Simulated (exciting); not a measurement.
## Core excitons at the O K edge of In2O3

How far do the exchange and direct terms reshape the O K edge of In2O3?

Calculated with exciting sodium; X-ray absorption, core-level Bethe-Salpeter equation, exchange and statically screened direct term, Tamm-Dancoff, all-electron LAPW+lo LDA.

### 1. Set-up

It takes space group R-3c (No. 167, trigonal). Conventional cell: a = 5.487 Å, b = 5.487 Å, c = 14.510 Å, α = 90.00°, β = 90.00°, γ = 120.00°. Nearest to In lie 6 O at 2.12 to 2.26 Å. Nearest to O lie 4 In at 2.12 to 2.26 Å. Farther neighbours and most contacts between anions are not listed.

As a file:

```xyz
10
Lattice="2.7435 1.5840 4.8367 -2.7435 1.5840 4.8367 0.0000 -3.1679 4.8367" Properties=species:S:1:pos:R:3 pbc="T T T"
In    0.0000    0.0000   12.4396
In    0.0000    0.0000    9.3254
In    0.0000    0.0000    2.0704
In    0.0000    0.0000    5.1846
O    -1.9259   -0.1679    6.0458
O     0.8176    1.7519    6.0458
O     1.1084   -1.5840    6.0458
O     1.9259    0.1679    8.4642
O    -0.8176   -1.7519    8.4642
O    -1.1084    1.5840    8.4642
```

Differences between curves are given as r.m.s. difference over r.m.s. height.

### 2. The self-consistent potential

The species files are the program's own, with muffin-tin radii set in the input.

Input file input.xml:

```
<input>
  <title>In2O3</title>
  <structure speciespath="." autormt="false" epslat="1.0e-5">
    <crystal>
      <basevect>5.1844636220 2.9932514677 9.1399753545</basevect>
      <basevect>-5.1844636220 2.9932514677 9.1399753545</basevect>
      <basevect>0.0000000000 -5.9865029354 9.1399753545</basevect>
    </crystal>
    <species speciesfile="In.xml" rmt="2.240">
      <atom coord="0.8573100000 0.8573100000 0.8573100000"/>
      <atom coord="0.6426900000 0.6426900000 0.6426900000"/>
      <atom coord="0.1426900000 0.1426900000 0.1426900000"/>
      <atom coord="0.3573100000 0.3573100000 0.3573100000"/>
    </species>
    <species speciesfile="O.xml" rmt="1.639">
      <atom coord="0.0480000000 0.7500000000 0.4520000000"/>
      <atom coord="0.7500000000 0.4520000000 0.0480000000"/>
      <atom coord="0.4520000000 0.0480000000 0.7500000000"/>
      <atom coord="0.9520000000 0.2500000000 0.5480000000"/>
      <atom coord="0.2500000000 0.5480000000 0.9520000000"/>
      <atom coord="0.5480000000 0.9520000000 0.2500000000"/>
    </species>
  </structure>
  <groundstate do="fromscratch" xctype="LDA_PW" ngridk="3 3 3" rgkmax="6.5" gmaxvr="14" nempty="8" swidth="0.001" maxscl="100" epsengy="1e-5"/>
</input>
```

Run with:

```
OMP_NUM_THREADS=1 mpirun -n 2 exciting
```

What it wrote:

```text
EXCITING SODIUM started
********************************************************************************
* Ground-state run starting from atomic densities                              *
********************************************************************************
+ Starting initialization                                                      +
 Lattice vectors (cartesian) :
      5.1844636220      2.9932514677      9.1399753545
     -5.1844636220      2.9932514677      9.1399753545
      0.0000000000     -5.9865029354      9.1399753545
 Reciprocal lattice vectors (cartesian) :
      0.6059629082      0.3498528481      0.2291466904
     -0.6059629082      0.3498528481      0.2291466904
     -0.0000000000     -0.6997056963      0.2291466904
 Unit cell volume                           :     851.0269447302
 Brillouin zone volume                      :       0.2914716332
 Species :    1 (In)
     parameters loaded from                 :    In.xml
     name                                   :    indium
     nuclear charge                         :     -49.00000000
     electronic charge                      :      49.00000000
     atomic mass                            :  209300.41010000
     muffin-tin radius                      :       2.24000000
     # of radial points in muffin-tin       :     400
     atomic positions (lattice) :
       1 :   0.00000000  0.00000000  0.00000000
       2 :   0.78538000  0.78538000  0.78538000
       3 :   0.28538000  0.28538000  0.28538000
       4 :   0.50000000  0.50000000  0.50000000
 Species :    2 (O)
     parameters loaded from                 :    O.xml
     name                                   :    oxygen
     nuclear charge                         :      -8.00000000
     electronic charge                      :       8.00000000
     atomic mass                            :   29165.12203000
     muffin-tin radius                      :       1.63900000
     # of radial points in muffin-tin       :     250
     atomic positions (lattice) :
       1 :   0.19069000  0.89269000  0.59469000
       2 :   0.89269000  0.59469000  0.19069000
       3 :   0.59469000  0.19069000  0.89269000
       4 :   0.09469000  0.39269000  0.69069000
       5 :   0.39269000  0.69069000  0.09469000
       6 :   0.69069000  0.09469000  0.39269000
 Total number of atoms per unit cell        :      10
 Spin treatment                             :    spin-unpolarised
 Number of Bravais lattice symmetries       :      12
 Number of crystal symmetries               :      12
 k-point grid                               :       3    3    3
 Total number of k-points                   :       6
 k-point set is reduced with crystal symmetries
 R^MT_min * |G+k|_max (rgkmax)              :       6.50000000
 Species with R^MT_min                      :       2 (O)
 Maximum |G+k| for APW functions            :       3.96583282
 Maximum |G| for potential and density      :      14.00000000
 G-vector grid sizes                        :      50    50    50
 Total number of G-vectors                  :   39455
 Maximum angular momentum used for
     APW functions                          :       8
     computing H and O matrix elements      :       8
     potential and density                  :       8
     inner part of muffin-tin               :       2
 Total nuclear charge                       :    -244.00000000
 Total electronic charge                    :     244.00000000
 Total core charge                          :     132.00000000
 Total valence charge                       :     112.00000000
 Number of empty states                     :       8
 Total number of valence states             :      65
 Maximum Hamiltonian size                   :    1019
 Maximum number of plane-waves              :     927
 Total number of local-orbitals             :      92
 Exchange-correlation type                  :       3
     Perdew-Wang, Phys. Rev. B 45, 13244 (1992)
 Smearing scheme                            :    Gaussian
 Smearing width                             :       0.00100000
 Using multisecant Broyden potential mixing
+ Ending initialization                                                        +
********************************************************************************
* Groundstate module started                                                   *
********************************************************************************
 Output level for this task is set to normal
+ Self-consistent loop started                                                 +
 Density and potential initialised from atomic data
+ SCF iteration number :    1                                                  +
 Total energy                               :    -23943.63236404
 _______________________________________________________________
 Fermi energy                               :         0.14379560
 Kinetic energy                             :     25160.60880052
 Coulomb energy                             :    -48435.03665206
 Exchange energy                            :      -646.99179117
 Correlation energy                         :       -22.21272133
 DOS at Fermi energy (states/Ha/cell)       :         0.00000000
 Electron charges :
     core                                   :       132.00000000
     core leakage                           :         0.00411699
     valence                                :       112.00000000
     interstitial                           :        12.64440223
     charge in muffin-tin spheres :
                  atom     1    In          :        46.21399544
                  atom     2    In          :        46.21399544
                  atom     3    In          :        46.21399544
                  atom     4    In          :        46.21399544
                  atom     5     O          :         7.74993600
                  atom     6     O          :         7.74993600
                  atom     7     O          :         7.74993600
                  atom     8     O          :         7.74993600
                  atom     9     O          :         7.74993600
                  atom    10     O          :         7.74993600
     total charge in muffin-tins            :       231.35559777
     total charge                           :       244.00000000
 Estimated fundamental gap                  :         0.11673361
        valence-band maximum at    1      0.0000  0.0000  0.0000
     conduction-band minimum at    1      0.0000  0.0000  0.0000
[... further iterations ...]
| Convergence targets achieved. Performing final SCF iteration                 +
 Total energy                               :    -23961.41150400
 _______________________________________________________________
 Fermi energy                               :         0.18742641
 Kinetic energy                             :     25141.47160245
 Coulomb energy                             :    -48434.93394381
 Exchange energy                            :      -645.79422153
 Correlation energy                         :       -22.15494111
 DOS at Fermi energy (states/Ha/cell)       :         0.00000000
 Electron charges :
     core                                   :       132.00000000
     core leakage                           :         0.00402394
     valence                                :       112.00000000
     interstitial                           :        14.49575759
     charge in muffin-tin spheres :
                  atom     1    In          :        46.50967080
                  atom     2    In          :        46.50967080
                  atom     3    In          :        46.50967080
                  atom     4    In          :        46.50967080
                  atom     5     O          :         7.24425987
                  atom     6     O          :         7.24425987
                  atom     7     O          :         7.24425987
                  atom     8     O          :         7.24425987
                  atom     9     O          :         7.24425987
                  atom    10     O          :         7.24425987
     total charge in muffin-tins            :       229.50424241
     total charge                           :       244.00000000
 Estimated fundamental gap                  :         0.04327706
        valence-band maximum at    2      0.3333  0.0000  0.0000
     conduction-band minimum at    1      0.0000  0.0000  0.0000
+ Self-consistent loop stopped                                                 +
 STATE.OUT is written
********************************************************************************
* Groundstate module stopped                                                   *
********************************************************************************
 Total time spent (seconds)                 :       155.26
| EXCITING SODIUM stopped                                                      =
```

It took 2.6 min on 2 MPI ranks of Arm Neoverse V1, shared host.

The mesh shows a gap of 1.18 eV. Core levels (Dirac, from the valence top):

```
atom  level  energy (eV)
  In  2s1/2      -4140.8
  In  2p1/2      -3863.3
  In  2p3/2      -3652.7
  In  3s1/2       -779.5
  In  3p1/2       -667.4
  In  3p3/2       -629.3
  In  3d3/2       -430.2
  In  3d5/2       -422.4
  In  4s1/2       -112.3
   O  1s1/2       -500.1
```

### 3. A richer basis for the empty states

Each species file gets more local orbitals, built from u and its energy derivative at 0.15 Ha and u at 0.9 Ha.

input.xml is that of step 2.

Input file SPECIES.xml, added lines:

```
<lo l="L">  <!-- L = 0, 1, 2 -->
  <wf matchingOrder="0" trialEnergy="0.1500" searchE="false"/>
  <wf matchingOrder="1" trialEnergy="0.1500" searchE="false"/>
  <wf matchingOrder="0" trialEnergy="0.9000" searchE="false"/>
</lo>
```

Run with:

```
OMP_NUM_THREADS=1 mpirun -n 2 exciting
```

What it wrote:

```text
EXCITING SODIUM started
********************************************************************************
* Ground-state run starting from atomic densities                              *
********************************************************************************
+ Starting initialization                                                      +
[... lattice and species ...]
 Spin treatment                             :    spin-unpolarised
 Number of Bravais lattice symmetries       :      12
[...]
valence-band maximum at    2      0.3333  0.0000  0.0000
     conduction-band minimum at    1      0.0000  0.0000  0.0000
+ Self-consistent loop stopped                                                 +
 STATE.OUT is written
********************************************************************************
* Groundstate module stopped                                                   *
********************************************************************************
 Total time spent (seconds)                 :       163.85
| EXCITING SODIUM stopped                                                      =
[key lines of the parts left out:]
Total energy                               :    -23961.41328080
Fermi energy                               :         0.18774150
```

Wall time 2.8 min (2 MPI ranks).

Against the first ground state the total energy moves by -5 meV an atom and the gap by -0.01 eV.

[end of part 1 of 3]

[Banner, clock and machine lines of the logs are left out without a mark of their own.]

[Logs are printed without paths, hosts, clocks, repeated set-up lines and the standing remarks that a program may print on its own settings, such as how far it seeks lower states.]

[Hosts, paths, dates, database ids (printed as entryN), source tags and the programs' standing remarks are cut or masked in the printed files.]
